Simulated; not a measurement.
## GdTe: parallel and opposed starts

A self-consistent run ends on one state, which hangs on the start. Several orders of GdTe are therefore started and their energies compared.

Calculated with an electronic-structure code; LDA with U = 6 eV on Gd f; plane-wave spin-polarised DFT, collinear, default PAW files, self-consistent single point.

### 1. Set-up

Symmetry: P-6m2, No. 187, hexagonal system. Conventional cell: a = 4.142 Å, b = 4.142 Å, c = 4.105 Å, α = 90.00°, β = 90.00°, γ = 120.00°. Nearest to Gd lie 6 Te at 3.15 Å. Te has 6 Gd at 3.15 Å nearest. Farther neighbours and most contacts between anions are not listed.

Structure file:

```cif
data_structure
_symmetry_space_group_name_H-M 'P-6m2'
_symmetry_Int_Tables_number 187
_cell_length_a 4.1415
_cell_length_b 4.1415
_cell_length_c 4.1052
_cell_angle_alpha 90.000
_cell_angle_beta 90.000
_cell_angle_gamma 120.000
_cell_volume 60.98
loop_
_atom_site_label
_atom_site_type_symbol
_atom_site_symmetry_multiplicity
_atom_site_Wyckoff_symbol
_atom_site_fract_x
_atom_site_fract_y
_atom_site_fract_z
_atom_site_occupancy
Gd1 Gd 1 b 0.00000 0.00000 0.50000 1
Te1 Te 1 e 0.66667 0.33333 0.00000 1
```

### 2. Order 1, typed as ferro +

A self-consistent run from these starting moments shows which magnetic state they lead to.

All moments start parallel, the simplest order.

input.yaml reads:

```yaml
crystal:
  lattice:
    - [4.1415481358, 0.0, 0.0]
    - [-2.0707740679, 3.5866858966, 0.0]
    - [0.0, 0.0, 4.10524389]
  atoms:
    - { symbol: Gd, position: [0.0, 0.0, 0.5], spin: 7.0 }
    - { symbol: Te, position: [0.66666667, 0.33333333, 0.0] }
magnetization:
  spin_polarized: true
kpoints:
  mp_grid: { grid: [8, 8, 8] }
hamiltonian:
  xc: lda
  hubbard:
    sites: [{ species: Gd, l: f, u_eff: 6.0 }]
    projectors: ortho-atomic
scf:
  occupations: { method: fermi_dirac, width: 0.05 }
  lower_state_search: "off"
checkpoint:
  write: ground.run
  compress: false
  write_wavefunctions: false
  write_every: 100000
```

The run is started by

```
> dft run input.yaml --threads 4 --pin off --max-ram 8192MiB --backend cpu --events-out ev --progress --plain --runs-dir out
```

Numbers of over 12 decimals in the logs are rounded to 6 here.

Log:

```text
Engine: dft, aarch64-unknown-linux-gnu
Pseudopotentials: kind: paw
Pseudopotential: Gd, paw, valence charge 18, recommended cutoff 420 eV (normal), Gd.paw
Pseudopotential: Te, paw, valence charge 16, recommended cutoff 420 eV (normal), Te.paw
Functional definition: SPW92
  exchange = slater_x
  correlation = pw_c
Crystal: 2 atoms, lattice volume = 60.981 Å³
Basis set: ecut = 420 eV, 1177 PW (Γ)
Bands: 25, of which v1, the nominal top of the filled ones, is band 17 counted from 1 (16 counted from 0)
Symmetry: 12 space group operations
Space group: P-6m2 (ITA 187), of the structure as read, at distance tolerance 3.9e-5 Å
Magnetic group: BNS 187.209 (UNI 1439), of the structure as read, at distance tolerance 3.9e-5 Å
k-points: 50 of 512 (time reversal used)
Non-local potential: Gd, projectors of the file, l = 0: 3, l = 1: 2, l = 2: 2, l = 3: 3
Non-local potential: Te, projectors of the file, l = 0: 2, l = 1: 2, l = 2: 2, l = 3: 2
PAW form: soft (Blöchl's): semilocal exchange-correlation on the pseudo side does not see the compensation charge
PAW frozen core: Gd, regenerated for the run's functional, and the local potential with it (the file was generated under x = pbe(κ = 0.804, μ = 0.219515), c = pbe(β = 0.066725))
PAW frozen core: Te, regenerated for the run's functional, and the local potential with it (the file was generated under x = pbe(κ = 0.804, μ = 0.219515), c = pbe(β = 0.066725))
PAW one-centre angular grid: Gd, 590 points (default); XC on 64 Gauss nodes
PAW one-centre angular grid: Te, 590 points (default); XC on 64 Gauss nodes
Initial density: superposition of atomic densities (chi_scale 0.1, normalization cell, long waves kept (reshape's long-wave potential 0.00 eV rms))
Starting moments: Σ|m| = 7 μB on 1 of 2 sites
Initial wavefunctions: pseudopotential atomic-orbital guess
Functional: x = slater, c = lda
SCF iter   1: F=—  HF=-15954.452088 eV  |F-HF|=—  |Δ(HF+E_count)|=         —  Δρ=2.10e-1 (↑1.90e-1 ↓2.10e-1)  dr2=1.85e0  dr2_m=2.22e1  M=7.947 μB ∫|m|=8.132 μB  β_m=1.00  ethr=3.10e-3  ⟨swp⟩=5.8  Hψ=11165  notcnv=0
preconditioner: auto → Kerker (q_TF=auto, 2.475 Å⁻¹)  [metal: Δε(μ)=0.064 eV  Ē_g=7.883 eV  σ=0.050 eV  W_gap=0.31  n_scr=20 (ndim 8)  ℏωp=19.0 eV  f_vac=0.000  D(μ)=0.35/eV (n_scr^D=0)]
spin=Collinear: Kerker preconditioning applied to the charge; magnetization (m = ρ↑ − ρ↓) channel mixes plain (no charge-response kernel on spin).
SCF iter   2: F=—  HF=-15950.518022 eV  |F-HF|=—  |Δ(HF+E_count)|=    3.93e0  Δρ=2.40e-2 (↑1.55e-2 ↓2.40e-2)  dr2=9.10e-1  dr2_m=8.61e-2  M=7.880 μB ∫|m|=8.044 μB  β_m=1.00  ethr=3.10e-3  ⟨swp⟩=2.0  Hψ=5796  notcnv=0  defer=6
SCF iter   3: F=—  HF=-15953.444496 eV  |F-HF|=—  |Δ(HF+E_count)|=    2.93e0  Δρ=2.25e-3 (↑1.97e-3 ↓2.25e-3)  dr2=1.80e-2  dr2_m=3.38e-4  M=7.847 μB ∫|m|=7.969 μB  β_m=0.30  ethr=2.68e-3  ⟨swp⟩=3.0  Hψ=5261  notcnv=0  defer=6
SCF iter   4: F=—  HF=-15955.092927 eV  |F-HF|=—  |Δ(HF+E_count)|=    1.65e0  Δρ=2.24e-3 (↑1.75e-3 ↓2.24e-3)  dr2=8.67e-3  dr2_m=9.44e-4  M=7.841 μB ∫|m|=7.955 μB  β_m=0.30  ethr=5.30e-5  ⟨swp⟩=2.5  Hψ=5788  notcnv=0  defer=6
SCF iter   5: F=—  HF=-15955.877879 eV  |F-HF|=—  |Δ(HF+E_count)|=   7.85e-1  Δρ=3.83e-3 (↑3.83e-3 ↓1.48e-3)  dr2=5.60e-3  dr2_m=3.32e-3  M=7.835 μB ∫|m|=7.945 μB  β_m=0.30  ethr=2.55e-5  ⟨swp⟩=2.8  Hψ=5751  notcnv=0  defer=6
SCF iter   6: F=—  HF=-15956.253757 eV  |F-HF|=—  |Δ(HF+E_count)|=   3.76e-1  Δρ=2.41e-3 (↑2.41e-3 ↓1.80e-3)  dr2=1.44e-3  dr2_m=2.19e-3  M=7.835 μB ∫|m|=7.941 μB  β_m=0.30  ethr=1.65e-5  ⟨swp⟩=2.0  Hψ=4707  notcnv=0  defer=6
SCF iter   7: F=—  HF=-15956.442410 eV  |F-HF|=—  |Δ(HF+E_count)|=   1.89e-1  Δρ=2.00e-3 (↑1.14e-3 ↓2.00e-3)  dr2=6.75e-4  dr2_m=1.25e-3  M=7.835 μB ∫|m|=7.939 μB  β_m=0.30  ethr=4.24e-6  ⟨swp⟩=2.0  Hψ=4990  notcnv=0  defer=6
SCF iter   8: F=—  HF=-15956.537232 eV  |F-HF|=—  |Δ(HF+E_count)|=   9.48e-2  Δρ=1.68e-3 (↑1.11e-3 ↓1.68e-3)  dr2=2.97e-4  dr2_m=1.04e-3  M=7.834 μB ∫|m|=7.937 μB  β_m=0.30  ethr=1.98e-6  ⟨swp⟩=2.0  Hψ=4850  notcnv=0  defer=6
Mixer restart at iter 8: flushing history
spin-set hold released at iteration 8 (site moments contracting): the magnetisation degrees of freedom join the quasi-Newton model from the next iteration; the mixer history was flushed
SCF iter   9: F=—  HF=-15956.584313 eV  |F-HF|=—  |Δ(HF+E_count)|=   4.71e-2  Δρ=1.40e-3 (↑1.00e-3 ↓1.40e-3)  dr2=1.65e-4  dr2_m=7.78e-4  M=7.834 μB ∫|m|=7.936 μB  β_m=0.64  ethr=8.74e-7  ⟨swp⟩=2.0  Hψ=4705  notcnv=0  defer=6
SCF iter  10: F=—  HF=-15956.631361 eV  |F-HF|=—  |Δ(HF+E_count)|=   4.70e-2  Δρ=3.71e-4 (↑3.71e-4 ↓2.85e-4)  dr2=1.39e-5  dr2_m=5.85e-5  M=7.834 μB ∫|m|=7.933 μB  β_m=0.82  ethr=4.86e-7  ⟨swp⟩=2.9  Hψ=5471  notcnv=0  defer=6
SCF iter  11: F=—  HF=-15956.631389 eV  |F-HF|=—  |Δ(HF+E_count)|=   2.84e-5  Δρ=8.89e-5 (↑8.89e-5 ↓6.27e-5)  dr2=2.24e-6  dr2_m=2.88e-6  M=7.834 μB ∫|m|=7.933 μB  β_m=0.91  ethr=4.08e-8  ⟨swp⟩=2.0  Hψ=4185  notcnv=0  defer=6
SCF iter  12: F=—  HF=-15956.631390 eV  |F-HF|=—  |Δ(HF+E_count)|=   1.07e-6  Δρ=1.64e-5 (↑1.64e-5 ↓1.10e-5)  dr2=5.17e-7  dr2_m=1.02e-8  M=7.834 μB ∫|m|=7.934 μB  β_m=0.79  ethr=6.60e-9  ⟨swp⟩=2.1  Hψ=4141  notcnv=0  defer=6
SCF iter  13: F=—  HF=-15956.631390 eV  |F-HF|=—  |Δ(HF+E_count)|=   2.65e-7  Δρ=5.94e-6 (↑5.88e-6 ↓5.94e-6)  dr2=1.22e-7  dr2_m=5.29e-9  M=7.834 μB ∫|m|=7.934 μB  β_m=0.87  ethr=1.52e-9  ⟨swp⟩=2.0  Hψ=4109  notcnv=0  defer=6
SCF iter  14: F=-15956.631390 eV  HF=-15956.631390 eV  |F-HF|=1.08e-8  |Δ(HF+E_count)|=   2.10e-8  Δρ=2.16e-6 (↑2.10e-6 ↓2.16e-6)  dr2=2.82e-8  dr2_m=4.97e-11  M=7.834 μB ∫|m|=7.934 μB  ethr=2.94e-10  ⟨swp⟩=2.5  Hψ=4955  notcnv=0
SCF 1 converged in 14 iterations: F = -15956.631390 eV  dr2 = 2.82e-8
  greatest PAW one-centre occupation: 0.999 electrons in one spin orbital (limit 2), on the Te atom at site 1 (counted from 0), in its partial waves of l = 2
SCF converged after 14 iterations
Magnetization: 7.8343 μB (20.9172 up, 13.0828 down)
Absolute magnetization: 7.9346 μB (∫|ρ↑−ρ↓|, with the PAW one-centre terms)
Spin contamination: 0.0124 ħ² per cell (⟨S²⟩ above its minimum at these occupations)
Per-site moments (μB) at R_I (Å): [(7.353009, 1.299914), (-0.038009, 1.299914)]
Free energy (F): -15956.631390 eV
Harris-Foulkes:  -15956.631390 eV  (|F-HF|=1.08e-8)
Internal energy: -15956.624551 eV  (E = F + TS)
E sigma→0 (E₀):  -15956.627971 eV
Entropy (-TS):   -0.006839 eV (-3.420 meV/atom)
Fermi energy:    12.002531 eV
--- Per-component energies (eV) ---
  E_band       = -291.368767
  E_kinetic    = 588.637273
  E_local      = -3279.749379  (includes V_loc(G=0)·N_el)
  E_nonlocal   = -13.090577
  E_hartree    = 1641.986849
  E_xc         = -357.171673
  E_vxc        = -359.988087  (∫ρ·V_xc dr)
  E_hubbard    = 0.078549  (on-site DFT+U / exact-exchange correction)
  E_vhub       = -20.883534  (the Hubbard potential's part of the band-sum identity)
  E_paw        = -10754.692406  (= ΣΔE_a)
  E_vpaw       = -490.266984  (= ΣTr[D̂ρ^β])
  E_aug_tail   = -0.000192  (compensation charges beyond the density's cutoff)
  E_ewald      = -3784.580689
  E_core_change = 1.957694  (= ΣΔE_core)
  E_smearing   = -0.006839  (= −TS)
  E_closure    = 0.000000  (closes the sum)
  Σ components = -15956.631390   (vs F -15956.631390, Δ=0.00e0)
Occupation matrices written to <dir>
```

Elapsed: 5.7 s, on 4 threads of Arm Neoverse V2, shared host; peak memory 0.48 GiB; 20 s of CPU time.

In the SCF lines HF is the Harris–Foulkes energy and dr2 the Hartree energy of the density residual, in eV; the loop may stop once dr2 is under the threshold and the program's other checks hold. Hψ counts applications of the Hamiltonian.

Site moment by atom:

| atom | site moment (μB) |
| --- | --- |
| Gd1 | 7.35 |
| Te2 | -0.04 |

The run ends ferromagnetic, with moments up to 7.35 μB.

### 3. Run 2 (antiferro q=(0,0,1/2) +−)

Wavevectors q are in fractions of the reciprocal vectors of the first cell as typed.

Now an order with opposed moments, at the same cutoff and smearing.

The cell is doubled to 4 atoms to hold this order.

input.yaml, the sections that differ from step 2:

```yaml
crystal:
  lattice:
    - [4.1415481358, 0.0, 0.0]
    - [-2.0707740679, 3.5866858966, 0.0]
    - [0.0, 0.0, 8.21048778]
  atoms:
    - { symbol: Gd, position: [0.0, 0.0, 0.25], spin: 7.0 }
    - { symbol: Gd, position: [0.0, 0.0, 0.75], spin: -7.0 }
    - { symbol: Te, position: [0.66666667, 0.33333333, 0.0] }
    - { symbol: Te, position: [0.66666667, 0.33333333, 0.5] }
kpoints:
  mp_grid: { grid: [8, 8, 4] }
# magnetization, hamiltonian, scf, checkpoint: as in step 2
```

Log:

```text
[...]
Crystal: 4 atoms, lattice volume = 121.962 Å³
Basis set: ecut = 420 eV, 2343 PW (Γ)
Bands: 50, of which v1, the nominal top of the filled ones, is band 34 counted from 1 (33 counted from 0)
[... 1 set-up line as in the run before ...]
[...]
k-points: 30 of 256 (time reversal used)
[...]
Starting moments: Σ|m| = 14 μB on 2 of 4 sites
Starting magnetic order: antiferromagnet; a translation exchanges its spin sublattices: spin-degenerate at every k-point
[...]
SCF iter   1: F=—  HF=-31908.892303 eV  |F-HF|=—  |Δ(HF+E_count)|=         —  Δρ=2.00e-1 (↑2.00e-1 ↓2.00e-1)  dr2=3.91e0  dr2_m=4.40e1  M=0.000 μB ∫|m|=16.268 μB  β_m=1.00  ethr=3.10e-3  ⟨swp⟩=6.2  Hψ=5437  notcnv=0  defer=1
[...]
SCF iter  15: F=-31913.161215 eV  HF=-31913.161215 eV  |F-HF|=4.50e-9  |Δ(HF+E_count)|=   3.79e-8  Δρ=1.50e-6 (↑1.50e-6 ↓1.50e-6)  dr2=1.17e-8  dr2_m=7.69e-10  M=0.000 μB ∫|m|=15.546 μB  ethr=1.47e-10  ⟨swp⟩=3.0  Hψ=3162  notcnv=0
SCF 1 converged in 15 iterations: F = -31913.161215 eV  dr2 = 1.17e-8
[...]
SCF converged after 15 iterations
Magnetization: 0.0000 μB (34.0000 up, 34.0000 down)
Absolute magnetization: 15.5483 μB (∫|ρ↑−ρ↓|, with the PAW one-centre terms)
[...]
Per-site moments (μB) at R_I (Å): [(7.299030, 1.299914), (-7.299030, 1.299914), (6.217447359306418e-16, 1.299914), (-7.214655399226262e-16, 1.299914)]
Free energy (F): -31913.161215 eV
[...]
Internal energy: -31913.137394 eV  (E = F + TS)
E sigma→0 (E₀):  -31913.149304 eV
Entropy (-TS):   -0.023821 eV (-5.955 meV/atom)
Fermi energy:    12.024352 eV
[...]
Occupation matrices written to <dir>
```

It took 6.8 s on 4 threads; peak memory 0.61 GiB; 26 s of CPU time.

Site moment by atom:

| atom | site moment (μB) |
| --- | --- |
| Gd1 | 7.30 |
| Gd2 | -7.30 |
| Te3 | 0.00 |
| Te4 | 0.00 |

The run ends antiferromagnetic, with moments up to 7.30 μB, 25.4 meV an atom above the first run in free energy.

### 4. Run 3 (antiferro q=(0,1/2,0) +−)

The density is converged from the given moments; the state reached depends on that start.

This order needs a doubled cell of 4 atoms.

This run holds the same structure in another cell (b 4.142 → 8.283 Å, c 8.210 → 4.105 Å).

input.yaml, the sections that differ from step 3:

```yaml
crystal:
  lattice:
    - [4.1415481358, 0.0, 0.0]
    - [-4.1415481358, 7.1733717932, 0.0]
    - [0.0, 0.0, 4.10524389]
  atoms:
    - { symbol: Gd, position: [0.0, 0.0, 0.5], spin: 7.0 }
    - { symbol: Gd, position: [0.0, 0.5, 0.5], spin: -7.0 }
    - { symbol: Te, position: [0.66666667, 0.166666665, 0.0] }
    - { symbol: Te, position: [0.66666667, 0.666666665, 0.0] }
kpoints:
  mp_grid: { grid: [8, 4, 8] }
# magnetization, hamiltonian, scf, checkpoint: as in step 3
```

Log:

```text
[...]
Crystal: 4 atoms, lattice volume = 121.962 Å³
Basis set: ecut = 420 eV, 2375 PW (Γ)
Bands: 50, of which v1, the nominal top of the filled ones, is band 34 counted from 1 (33 counted from 0)
Symmetry: 4 space group operations
[...]
k-points: 65 of 256 (time reversal used)
[...]
Starting moments: Σ|m| = 14 μB on 2 of 4 sites
[...]
Absolute magnetization: 14.9522 μB (∫|ρ↑−ρ↓|, with the PAW one-centre terms)
[...]
Per-site moments (μB) at R_I (Å): [(7.172696, 1.299914), (-7.172696, 1.299914), (-0.016963, 1.299914), (0.016963, 1.299914)]
Free energy (F): -31913.045869 eV
[...]
Internal energy: -31913.004800 eV  (E = F + TS)
E sigma→0 (E₀):  -31913.025335 eV
Entropy (-TS):   -0.041069 eV (-10.267 meV/atom)
Fermi energy:    11.936231 eV
[...]
Occupation matrices written to <dir>
[key lines of the parts left out:]
SCF converged after 17 iterations
Magnetization: 0.0000 μB (34.0000 up, 34.0000 down)
```

Elapsed: 18 s, on 4 threads; peak memory 0.84 GiB; 70 s of CPU time.

Site moment by atom:

| atom | site moment (μB) |
| --- | --- |
| Gd1 | 7.17 |
| Gd2 | -7.17 |
| Te3 | -0.02 |
| Te4 | 0.02 |

The run ends antiferromagnetic, with moments up to 7.17 μB, 54.2 meV an atom above the first run in free energy.

### 5. Run 4 (antiferro q=(0,1/2,1/2) +−)

This order needs a doubled cell of 4 atoms.

This run holds the same structure in another cell (c 4.105 → 5.831 Å, α 90.0 → 44.7°, β 90.0 → 110.8°).

input.yaml, the sections that differ from step 4:

```yaml
crystal:
  lattice:
    - [4.1415481358, 0.0, 0.0]
    - [-4.1415481358, 7.1733717932, 0.0]
    - [-2.0707740679, 3.5866858966, 4.10524389]
  atoms:
    - { symbol: Gd, position: [0.0, 0.75, 0.5], spin: 7.0 }
    - { symbol: Gd, position: [0.0, 0.25, 0.5], spin: -7.0 }
    - { symbol: Te, position: [0.66666667, 0.166666665, 0.0] }
    - { symbol: Te, position: [0.66666667, 0.666666665, 0.0] }
# magnetization, kpoints, hamiltonian, scf, checkpoint: as in step 4
```

Log:

```text
[...]
Crystal: 4 atoms, lattice volume = 121.962 Å³
Basis set: ecut = 420 eV, 2377 PW (Γ)
Bands: 50, of which v1, the nominal top of the filled ones, is band 34 counted from 1 (33 counted from 0)
[... 1 set-up line as in the run before ...]
[...]
k-points: 55 of 256 (time reversal used)
[...]
Starting moments: Σ|m| = 14 μB on 2 of 4 sites
[...]
Per-site moments (μB) at R_I (Å): [(7.195493, 1.299914), (-7.195493, 1.299914), (3.3797811396545977e-16, 1.299914), (-2.937890847136243e-16, 1.299914)]
Free energy (F): -31913.062212 eV
[...]
Internal energy: -31913.021837 eV  (E = F + TS)
E sigma→0 (E₀):  -31913.042024 eV
Entropy (-TS):   -0.040375 eV (-10.094 meV/atom)
Fermi energy:    11.933189 eV
[...]
Occupation matrices written to <dir>
[key lines of the parts left out:]
SCF converged after 14 iterations
Magnetization: 0.0000 μB (34.0000 up, 34.0000 down)
```

It took 13 s on 4 threads; peak memory 0.78 GiB; 51 s of CPU time.

The run ends antiferromagnetic, with moments up to 7.20 μB, 50.1 meV an atom above the first run in free energy.

### 6. The states side by side

Lowest of the starts tried; no proof of the ground state. Ranking, by row:

```csv
typed order,final state,order kept,energy over the lowest (meV an atom),energy (meV a magnetic atom),largest moment (μB),net moment (μB a cell),atoms
ferro +,ferromagnetic,yes,0,0,7.353,7.834,2
"antiferro q=(0,0,1/2) +-",antiferromagnetic,yes,25.39,50.78,7.299,0,4
"antiferro q=(0,1/2,1/2) +-",antiferromagnetic,yes,50.14,100.3,7.195,0,4
"antiferro q=(0,1/2,0) +-",antiferromagnetic,yes,54.23,108.5,7.173,0,4
```

### 7. Against a Heisenberg model

Couplings from a run on the lowest state (constrained moments), the nearest shells, then any above a tenth of the largest J:

```
 pair  distance (Å)  mean J (meV)  range within the shell (meV)
Gd–Gd          4.11          1.93                             0
Gd–Gd          4.14          5.78                             0
Gd–Gd          5.83          1.11                             0
Gd–Gd          7.17        -0.146                             0
Gd–Gd          8.21        0.0435                             0
Gd–Gd          8.27         0.242                             0
Gd–Gd          8.28        -0.113                             0
Gd–Gd          9.20        0.0679                             0
```

With E = −Σ J e·e over ordered pairs, summed pair by pair out to 11.66 Å, the orders cost (meV a magnetic atom):

```
               typed order  self-consistent  from the couplings
                   ferro +              0.0                 0.0
  antiferro q=(0,0,1/2) +-             50.8                36.9
antiferro q=(0,1/2,1/2) +-            100.3                59.5
  antiferro q=(0,1/2,0) +-            108.5                65.9
```

### 8. What came out

| Quantity | Value |
| --- | --- |
| lowest state found | ferromagnetic (typed ferro +) |
| largest site moment in that state | 7.35 μB |
| net moment a cell in that state | 7.83 μB |
| next state | antiferromagnetic, 50.8 meV a magnetic atom higher |

Of the runs that finished, the ferromagnetic state from the start «ferro +» lies lowest, with moments up to 7.35 μB, 51 meV a magnetic atom below the next, an antiferromagnetic state. The moments on Gd change by no more than 3 % between the orders, so they keep their size. The couplings rank the orders as the self-consistent runs do; the largest miss is 42.6 meV, on an order at 108 meV.

To bear in mind: Only free energies at a smearing of 0.05 eV are compared; with states at the Fermi level the differences shift at zero width. Only 4 distinct collinear end states were compared; further patterns, canted and longer-period orders are not in the ranking. The cell is a computed entry of a database, at its computed volume; whether it is the phase that this substance takes at low temperature was not checked, so the results belong to this structure alone. The program's own search for lower states was off in the run that this rests on. The 4f shell is half filled, so it carries no orbital moment to first order.

[Logs and program files are shortened in this print: banners, set-up blocks, solver, clock and traceback lines can be left out without a mark of their own.]

[Logs are printed without paths, hosts, clocks, repeated set-up lines and the standing remarks that a program may print on its own settings, such as how far it seeks lower states.]

[Hosts, paths, dates, database ids (printed as entryN), source tags and the programs' standing remarks are cut or masked in the printed files.]

[Where a cell is said to come from a database of computed structures, the database is the Materials Project.]
